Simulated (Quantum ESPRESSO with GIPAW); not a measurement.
**CdCl2: from the crystal structure to its NMR spectrum**

Aim: the magnetic shielding of every site in CdCl2.

Method: DFT, PBEsol, plane-wave PAW (pslibrary 1.0.0 recipes), scalar-relativistic, GIPAW; a patched development version of the program, in Quantum ESPRESSO with GIPAW 8.0dev (patched build).

## 1. The starting structure

It takes space group R-3m (No. 166, trigonal). The conventional cell has a = 3.850 Å, b = 3.850 Å, c = 17.460 Å, α = 90.00°, β = 90.00°, γ = 120.00°. Cd has 6 Cl at 2.63 Å nearest. Cl has 3 Cd at 2.63 Å nearest. Farther neighbours and most contacts between anions are not listed.

The cell is an entry of the Crystallography Open Database; it need not be the form that is stable at ambient conditions.

This structure had its atoms relaxed beforehand (DFT, PBEsol, plane-wave PAW (pslibrary 1.0.0 recipes), Quantum ESPRESSO with GIPAW), starting from the database entry, since shieldings follow bond lengths closely.

## 2. Self-consistent run

The shielding is a linear response of the occupied states, which this run provides. It is converged far beyond what an energy needs, since the response uses the wavefunctions themselves. No empty states are asked for: the response is solved without them. The mesh has a spacing of 0.24 Å⁻¹ at most. The PAW files were made with ld1.x from the pslibrary 1.0.0 recipes, with GIPAW reconstruction switched on.

Contents of scf.in:

```
&control
  calculation = 'scf'
  prefix = 'x'
  outdir = './tmp/'
  pseudo_dir = './'
/
&system
  ibrav = 0
  nat = 3
  ntyp = 2
  ecutwfc = 55
  ecutrho = 640
  nbnd = 13
/
&electrons
  conv_thr = 1.0d-10
  mixing_beta = 0.7
  electron_maxstep = 100
/
ATOMIC_SPECIES
  Cd 112.414 Cd.pbesol-n-kjpaw_psl.1.0.0-gipaw.UPF
  Cl 35.450 Cl.pbesol-n-kjpaw_psl.1.0.0-gipaw.UPF
CELL_PARAMETERS angstrom
  1.92500000 1.11139927 5.82000000
  -1.92500000 1.11139927 5.82000000
  0.00000000 -2.22279854 5.82000000
ATOMIC_POSITIONS crystal
  Cd 0.00000000 0.00000000 -0.00000000
  Cl 0.74733193 0.74733193 0.74733193
  Cl 0.25266807 0.25266807 0.25266807
K_POINTS automatic
  8 8 8 0 0 0
```

Launch:

```bash
> mpirun -np 4 pw.x -nk 4 -in scf.in > scf.out
```

The log of the run:

```text
[...]
as large as its charge; the limit is 4.5
     Functions over the limit replaced by smooth ones with the moment of the charge, as mend_augmentation asks: 1
     This moves results (see INPUT_PW). Waves and levels in the save fit builds from 8.0dev_s219 on
     using ibrav=0 with symmetry is DISCOURAGED, use correct ibrav instead

     bravais-lattice index     =            0
     lattice parameter (alat)  =      11.7730  a.u.
     unit-cell volume          =     504.1638 (a.u.)^3
     number of atoms/cell      =            3
     number of atomic types    =            2
     number of electrons       =        26.00
     number of Kohn-Sham states=           13
     kinetic-energy cutoff     =      55.0000  Ry
     charge density cutoff     =     640.0000  Ry
     scf convergence threshold =      1.0E-10
     mixing beta               =       0.7000
     number of iterations used =            8  plain     mixing
     Exchange-correlation= SLA-PW-PSX-PSC
                           (   1   4  10   8   0   0   0)
[...]
Cd               12.00   112.41400     Cd( 1.00)
     Cl                7.00    35.45000     Cl( 1.00)

     12 Sym. Ops., with inversion, found
[...]
number of k points=    65
[...]
Dense  grid:   137867 G-vectors     FFT dimensions: (  96,  96,  96)

     Smooth grid:    27741 G-vectors     FFT dimensions: (  60,  60,  60)

     Initial potential from superposition of free atoms

     starting charge      25.9955, renormalised to      26.0000
     Starting wfcs are   17 randomized atomic wfcs

     Self-consistent Calculation

     iteration #  1     ecut=    55.00 Ry     beta= 0.70
     Davidson diagonalization with overlap
     ethr =  1.00E-02,  avg # of iterations =  1.0

     Threshold (ethr) on eigenvalues was too large:
     Diagonalizing with lowered threshold

     Davidson diagonalization with overlap
     ethr =  2.51E-04,  avg # of iterations =  3.7

     total energy              =    -532.65317555 Ry
     estimated scf accuracy    <       0.05696379 Ry

     iteration #  2     ecut=    55.00 Ry     beta= 0.70
     Davidson diagonalization with overlap
     ethr =  2.19E-04,  avg # of iterations =  2.8

     total energy              =    -532.67078427 Ry
     estimated scf accuracy    <       0.00466010 Ry

     iteration #  3     ecut=    55.00 Ry     beta= 0.70
[...]
total energy              =    -532.67173357 Ry
     estimated scf accuracy    <       0.00081312 Ry

[...]
total energy              =    -532.67220159 Ry
[...]
iteration # 15     ecut=    55.00 Ry     beta= 0.70
     Davidson diagonalization with overlap
     ethr =  3.87E-12,  avg # of iterations =  2.8

     total energy              =    -532.67220159 Ry
     estimated scf accuracy    <          3.1E-10 Ry

     iteration # 16     ecut=    55.00 Ry     beta= 0.70
     Davidson diagonalization with overlap
     ethr =  1.21E-12,  avg # of iterations =  4.0

     End of self-consistent calculation
     [one-electron energies left out]

!    total energy              =    -532.67220159 Ry
     total all-electron energy =    -13027.675742 Ry
     estimated scf accuracy    <          9.6E-11 Ry

     The total energy is the sum of the following terms:
     one-electron contribution =     -58.28036929 Ry
     hartree contribution      =      47.57204029 Ry
     xc contribution           =     -44.12792064 Ry
     ewald contribution        =    -108.92130614 Ry
     one-center paw contrib.   =    -368.91464581 Ry

     convergence has been achieved in  16 iterations
[...]
JOB DONE.
```

The job ended after 91 s (4 MPI ranks of Arm Neoverse V1, shared host; peak memory 1.1 GiB; 6.1 min of CPU time).

It converged in 16 cycles to an estimated accuracy of 1e-10 Ry, on 65 irreducible k-points.

## 3. Shieldings

A uniform field breaks periodicity, so gipaw.x applies it as a wave of small q and takes the limit. It solves for the first-order states, builds the induced current and gets the field at each nucleus by Biot–Savart; the PAW spheres add what the smooth waves miss near the nuclei. pawproj makes the reconstruction use the PAW data sets' own projectors.

Contents of nmr.in:

```
&inputgipaw
  job = 'nmr'
  prefix = 'x'
  tmp_dir = './tmp/'
  restart_mode = 'from_scratch'
  verbosity = 'low'
  q_gipaw = 0.01
  spline_ps = .true.
  conv_threshold = 1.0d-11
  use_nmr_macroscopic_shape = .false.
  pawproj(1) = .true.
  pawproj(2) = .true.
/
```

Launch:

```bash
> mpirun -np 4 gipaw.x -in nmr.in > nmr.out
```

The log of the run:

```text
[banner, memory and clock lines left out]
[a note of our patched build left out]

     Parallelizing q-star over 1 images

     IMPORTANT: XC functional enforced from input :
     Exchange-correlation= PBESOL
                           (   1   4  10   8   0   0   0)
     Any further DFT definition will be discarded
     Please, verify this is what you really want

     In Cd.pbesol-n-kjpaw_psl.1.0.0-gipaw.UPF the largest augmentation function (projectors 1 and 4, L = 1) is 11.6 times
     as large as its charge; the limit is 4.5
     Functions over the limit replaced by smooth ones with the moment of the charge, as in the saved run: 1

[...]
WARNING: some symmetry operations do not permute x, y and z, so the susceptibility and the shape term are
     wrong: all shieldings move alike (in wurtzite BN nosym gave 13 and 6 ppm more at 3 and 6 points an axis).
     Run pw.x with nosym, and raise the mesh until the susceptibility stays

     alpha_pv=     27.6592 eV

     spline_ps is .false., expect some extrapolation errors

     q-space interpolation up to    66.00 Rydberg

     GIPAW job: nmr
     NMR macroscopic correction: no
[...]
Computing the magnetic susceptibility     isolve=0    ethr=  0.1000E-10
     Starting from scratch
     k-point #    1 of    65      pool #  1    cpu time:       1.5
[...]
End of magnetic susceptibility calculation

     f-sum rule (1st term):
           -24.4058          0.0000          0.0000
            -0.0000        -24.4058          0.0000
             0.0000          0.0000        -24.3985

     f-sum rule (2nd term):
            -0.3028         -0.0000          0.0000
             0.0000         -0.3028          0.0000
             0.0000          0.0000         -0.3097

     f-sum rule (should be   -24.7086):
           -24.7086          0.0000          0.0000
            -0.0000        -24.7086          0.0000
             0.0000          0.0000        -24.7083

[... susceptibilities left out ...]
     Contributions to the NMR chemical shifts: -------------------------------

     Macroscopic shape contribution in ppm:                    0.00
             0.0000          0.0000          0.0000
             0.0000          0.0000          0.0000
             0.0000          0.0000          0.0000

     Core contribution in ppm:

     Atom  1  Cd  pos: (  0.000000  0.000000  0.000000)  core sigma:        4798.95
     Atom  2  Cl  pos: ( -0.000000  0.000000  2.094440)  core sigma:        1049.87
     Atom  3  Cl  pos: (  0.000000 -0.000000  0.708116)  core sigma:        1049.87

     Bare contribution in ppm:

     Atom  1  Cd  pos: (  0.000000  0.000000  0.000000)  bare sigma:          66.93
[...]
Atom  2  Cl  pos: ( -0.000000  0.000000  2.094440)  bare sigma:          51.95
[...]
Atom  3  Cl  pos: (  0.000000 -0.000000  0.708116)  bare sigma:          51.95
[...]
Diamagnetic contribution in ppm:

     Atom  1  Cd  pos: (  0.000000  0.000000  0.000000)  dia sigma:          90.44
[...]
Atom  2  Cl  pos: ( -0.000000  0.000000  2.094440)  dia sigma:          -8.13
[...]
Atom  3  Cl  pos: (  0.000000 -0.000000  0.708116)  dia sigma:          -8.13
[...]
Paramagnetic contribution in ppm:

     Atom  1  Cd  pos: (  0.000000  0.000000  0.000000)  para sigma:        1064.33
[...]
Atom  2  Cl  pos: ( -0.000000  0.000000  2.094440)  para sigma:        -592.49
[...]
Atom  3  Cl  pos: (  0.000000 -0.000000  0.708116)  para sigma:        -592.49
[...]
Paramagnetic US occ-occ contribution in ppm:

     Atom  1  Cd  pos: (  0.000000  0.000000  0.000000)  para_oo sigma:          -3.59
[...]
Atom  2  Cl  pos: ( -0.000000  0.000000  2.094440)  para_oo sigma:          -5.41
[...]
Atom  3  Cl  pos: (  0.000000 -0.000000  0.708116)  para_oo sigma:          -5.41
[...]
Paramagnetic US L_R Q_R contribution in ppm:

     Atom  1  Cd  pos: (  0.000000  0.000000  0.000000)  para_lq sigma:       -2612.58
[...]
Atom  2  Cl  pos: ( -0.000000  0.000000  2.094440)  para_lq sigma:         163.98
[...]
Atom  3  Cl  pos: (  0.000000 -0.000000  0.708116)  para_lq sigma:         163.98
[...]
Total NMR chemical shifts in ppm: ---------------------------------------
     (adopting the Simpson convention for anisotropy and asymmetry)-----------

     Atom  1  Cd  pos: (  0.000000  0.000000  0.000000)  Total sigma:        3404.48
          3441.9747          0.0000         -0.0000
            -0.0000       3441.9747          0.0000
             0.0000          0.0000       3329.4897

     Cd      1    anisotropy:   -112.48    eta:    0.0000
[...]
Atom  2  Cl  pos: ( -0.000000  0.000000  2.094440)  Total sigma:         659.77
           670.2211         -0.0000          0.0000
            -0.0000        670.2211          0.0000
             0.0000          0.0000        638.8626

     Cl      2    anisotropy:    -31.36    eta:    0.0000
[...]
Atom  3  Cl  pos: (  0.000000 -0.000000  0.708116)  Total sigma:         659.77
[... its tensor is left out ...]
```

The job ended after 15 min (4 MPI ranks; peak memory 0.83 GiB).

The f-sum rule is met to 3.0e-4 of 24.7 (0.001 %). Converged shieldings require that this miss be small, but a small miss does not prove them. gipaw.x warns that with these symmetry operations the susceptibility and the shape term are unreliable; the other terms are not touched. This build smooths some augmentation functions of the files as it reads them, which, it says, moves results; by how much was not measured here.

From the symmetric part of each tensor, with principal values σ11 ≤ σ22 ≤ σ33: σ_iso is their mean, the span is σ33 − σ11 and the skew 3(σ_iso − σ22)/span. (gipaw.x prints an anisotropy in another convention.)

```
site  atom no.  atoms in cell  σ_iso (ppm)  span (ppm)   skew
  Cd         1              1         3404         112  -1.00
  Cl         2              2        659.8        31.4  -1.00
```

The macroscopic shape term is switched off. For a spherical sample the valence susceptibility of this run would add about 10 ppm to every site, a rough estimate, since the susceptibility converges slowly and lacks part of the PAW terms, above all in hexagonal and trigonal cells. Differences within the crystal don't depend on it, but shieldings of different compounds can't be compared to better than a few ppm without it.

An axis of order three or more runs through Cd and Cl, so two principal values coincide and the skew is ±1. In this run the largest span among the lighter atoms is that of Cl (site symmetry 3m), with principal values 638.9, 670.2 and 670.2 ppm.

35Cl also has a quadrupolar coupling here. It is not given: on PAW files the efg job of this gipaw.x leaves out the augmentation charge of neighbouring atoms and can miss by tens of per cent.

## 4. From shieldings to shifts

A shielding is counted from the bare nucleus and a shift from a reference compound, with the opposite sign. A fitted line does better than one reference, as its slope takes up part of the functional's error.

To turn shieldings into shifts, lines fitted to measured solids are used. 35Cl: δ = (909.6 − σ) / 1.084, zero at aqueous Cl-, fitted to 5 measured values, from AlCl3, CuCl, KCl, LiCl and NaCl, with a scatter of 4.3 ppm r.m.s., with σ taken with the shape term of a sphere (10.4 ppm here). Kinds of site that fitted badly were split off after the misses were seen, so the scatter is that of the points kept.

Covalently bonded atoms count as neighbours within 1.18 times the sum of their radii. Otherwise a cation's neighbours lie within 1.2 times its shortest bond (1.3 for large cations, each anion's radius taken off where they differ), and an anion's are the cations that count it.

```
site  atom no.  atoms in cell  surroundings  bonds (Å)  δ_iso (ppm)
  Cd         1              1         CdCl6      2.631            -
  Cl         2              2  bound to Cd3      2.631        220.9
```

## 5. Other settings and structures

Each row names what was changed: another cutoff tests the basis.

Changes of σ_iso (ppm) against the run above (PBEsol, cutoffs 55 and 640 Ry, mesh 8×8×8, 67 min). Times are CPU times of pw.x and gipaw.x together, on 4 MPI ranks of Arm Neoverse V1, shared host; on a shared host they are rough.

```
                                      run  CPU time  f-sum miss    Cd    Cl
cutoffs 35 and 420 Ry (coarse on purpose)    34 min      0.0056  -1.0  +0.0
```

## 6. Results

```
35Cl shift                         : 220.9 ppm
113Cd shielding without shape term : 3404 ppm
```

**Reading.** 35Cl has one site (bound to Cd3), with isotropic shift 220.9 ppm. A finer mesh and a higher cutoff were not carried through on these files. The cheaper run with cutoffs 35 and 420 Ry takes about 50 % of the time and is off by 0.013 ppm on Cl, and by 1.1 ppm at most. The scalar-relativistic files are used with non-relativistic response operators, which weighs most on the heavy atoms' own shieldings. This build of gipaw.x prints that it is not audited and that its numbers are no references by themselves. It also reports spline_ps as false although the input sets it; why was not traced. The sphere term behind these shifts is unreliable in hexagonal and trigonal cells, by up to a few ppm. 1 further run of this session failed or came with warnings and is not shown (1 cut off at the time limit).

[Banner, clock, file and message-heading lines were taken out of the pw.x and gipaw.x logs.]

[Logs are printed without paths, hosts, clocks, repeated set-up lines and the standing remarks that a program may print on its own settings, such as how far it seeks lower states.]

[Hosts, paths, dates, database ids (printed as entryN), source tags and the programs' standing remarks are cut or masked in the printed files.]

[Where no reference line passes its bar on scatter, no shift is given, so a measured shift of this compound may stand uncompared.]
